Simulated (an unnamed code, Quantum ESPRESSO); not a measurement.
## NiH (Fm-3m): what goes wrong in a phonon run

Aim: a sound run on NiH (Fm-3m), then inputs with one fault each.

Program: Quantum ESPRESSO 7.5. Level of theory: DFT PBEsol, scalar-relativistic, plane waves, PseudoDojo norm-conserving pseudopotentials. Results are calculated unless marked as measured.

Most raw output is cut from this account.

### Step 1. Starting point

The structure is cubic, space group Fm-3m (No. 225). Conventional cell: a = 3.665 Å, b = 3.665 Å, c = 3.665 Å, α = 90.00°, β = 90.00°, γ = 90.00°. Nearest to Ni lie 6 H at 1.83 Å. Nearest to H lie 6 Ni at 1.83 Å. Farther neighbours are not listed.

Structure file:

```cif
data_structure
_symmetry_space_group_name_H-M 'Fm-3m'
_symmetry_Int_Tables_number 225
_cell_length_a 3.6653
_cell_length_b 3.6653
_cell_length_c 3.6653
_cell_angle_alpha 90.000
_cell_angle_beta 90.000
_cell_angle_gamma 90.000
_cell_volume 49.24
loop_
_atom_site_label
_atom_site_type_symbol
_atom_site_symmetry_multiplicity
_atom_site_Wyckoff_symbol
_atom_site_fract_x
_atom_site_fract_y
_atom_site_fract_z
_atom_site_occupancy
Ni1 Ni 4 a 0.00000 0.00000 0.00000 1
H1 H 4 b 0.00000 0.50000 0.00000 1
```

### Step 2. Self-consistent run for the response

Perturbation theory inherits every error of the wavefunctions, so the threshold is set near the limit of the arithmetic. Occupations are smeared.

File scf.in:

```
&CONTROL
  calculation = 'scf'
  prefix      = 'x'
  outdir      = './tmp'
  pseudo_dir  = './pseudo'
  tprnfor     = .true.
  tstress     = .true.
/
&SYSTEM
  ibrav       = 2
  celldm(1)   = 6.92647231
  nat         = 2
  ntyp        = 2
  ecutwfc     = 98.0
  occupations = 'smearing'
  smearing    = 'mv'
  degauss     = 0.02
/
&ELECTRONS
  conv_thr         = 1.0d-12
  mixing_beta      = 0.7
  electron_maxstep = 100
/
ATOMIC_SPECIES
 Ni     58.6934  Ni.upf
 H       1.0080  H.upf
ATOMIC_POSITIONS crystal
 Ni     0.000000000   0.000000000   0.000000000
 H      0.500000000   0.500000000   0.500000000
K_POINTS automatic
 16 16 16 0 0 0
```

On the command line:

```sh
$ OMP_NUM_THREADS=1 mpirun -n 4 pw.x -nk 4 -in scf.in > scf.out
```

It took 7.8 s on 4 MPI ranks of Arm Neoverse V2, shared host; 31 s of CPU time.

This step gave:

```
volume per atom : 6.155 Å³
pressure        : 0.02800 GPa
```

The cell stands at 0.028 GPa, close enough for phonons.

### Step 3. Linear response at Γ

At q = 0 one unit cell holds all displacements; symmetry groups them into irreducible representations that are solved one by one. With smeared occupations no response to a homogeneous field can be asked.

File ph.in:

```
phonons
&INPUTPH
  prefix       = 'x'
  outdir       = './tmp'
  fildyn       = 'g.dyn'
  tr2_ph       = 1.0d-18
  alpha_mix(1) = 0.4
  nmix_ph      = 8
/
0.000000000 0.000000000 0.000000000
```

On the command line:

```sh
$ OMP_NUM_THREADS=1 mpirun -n 4 ph.x -nk 4 -in ph.in > ph.out
```

It took 1.8 min on 4 MPI ranks; 7.1 min of CPU time.

Read from the output:

```yaml
largest_acoustic_frequency_at_the_zone_centre_before_the_sum_rule: -22.9 cm⁻¹
highest_optical_zone_centre_mode_no_lo_to_term: 594.4 cm⁻¹
lowest_optical_zone_centre_mode: 594.4 cm⁻¹
```

The acoustic modes at Γ come out as far as 22.9 cm⁻¹ from zero, where they should vanish, a sizeable error of basis and grid or of the response kernel of this functional.

### Step 4. Ground state: a ground state far from converged

scf.in, as its differences from that of step 2:

```diff
@@ -19,5 +19,5 @@
 &ELECTRONS
-  conv_thr         = 1.0d-12
+  conv_thr         = 0.001
   mixing_beta      = 0.7
-  electron_maxstep = 100
+  electron_maxstep = 60
 /
```

On the command line:

```sh
$ OMP_NUM_THREADS=1 mpirun -n 4 pw.x -nk 4 -in scf.in > scf.out
```

The job ended after 3.9 s (4 MPI ranks).

The run ended normally, but on settings that are not sound.

The fault: a ground state far from converged; the pressure is 13.98 GPa against 0.02800 GPa in the sound run.

Errors of the wavefunctions pass into the response; the ground state has to be converged as tightly as in the sound run.

### Step 5. Linear response at Γ: a ground state far from converged

The response is run on the faulty ground state of the step before.

It starts from a fresh copy of the ground state of step 4.

File ph.in:

```
phonons
&INPUTPH
  prefix       = 'x'
  outdir       = './tmp'
  fildyn       = 'b.dyn'
  tr2_ph       = 1.0d-18
  alpha_mix(1) = 0.4
  nmix_ph      = 8
  niter_ph     = 50
/
0.000000000 0.000000000 0.000000000
```

On the command line:

```sh
$ OMP_NUM_THREADS=1 mpirun -n 4 ph.x -nk 4 -in ph.in > ph.out
```

It took 1.8 min on 4 MPI ranks; 7.1 min of CPU time.

The run ended normally, but on settings that are not sound.

The fault: a ground state far from converged; the modes run from 527 to 618 cm⁻¹, where the sound run has -23 to 594 cm⁻¹.

Errors of the wavefunctions pass into the response; the ground state has to be converged as tightly as in the sound run.

### Step 6. Zone-centre response: electron-phonon sums without their files

A fault is put into the input on purpose.

It starts from a fresh copy of the ground state of step 2.

File ph.in:

```
phonons
&INPUTPH
  prefix          = 'x'
  outdir          = './tmp'
  fildyn          = 'b.dyn'
  tr2_ph          = 1.0d-18
  alpha_mix(1)    = 0.4
  nmix_ph         = 8
  electron_phonon = 'interpolated'
/
0.000000000 0.000000000 0.000000000
```

Run time: 0.72 s. Hardware: 4 MPI ranks.

The program refused the input: “Error in routine phq_readin (1)”.

The fault: electron-phonon sums without their files.

The sums need a metal and the stored change of the potential (fildvscf).

### Step 7. What came out

| Item | Value |
| --- | --- |
| A ground state far from converged (pw.x) | ran to the end; the pressure is 13.98 GPa against 0.02800 GPa in the sound run |
| A ground state far from converged (ph.x) | ran to the end; the modes run from 527 to 618 cm⁻¹, where the sound run has -23 to 594 cm⁻¹ |
| Electron-phonon sums without their files (ph.x) | refused: Error in routine phq_readin (1) |

What this shows: An error message ends the chain for electron-phonon sums without their files. It runs on without an error for a ground state far from converged; there the results, not the exit status, have to be read.

[Host names and launcher messages were left out of these logs when they were recorded.]

[Logs are printed without paths, hosts, clocks, repeated set-up lines and the standing remarks that a program may print on its own settings, such as how far it seeks lower states.]

[Hosts, paths, dates, database ids (printed as entryN), source tags and the programs' standing remarks are cut or masked in the printed files.]
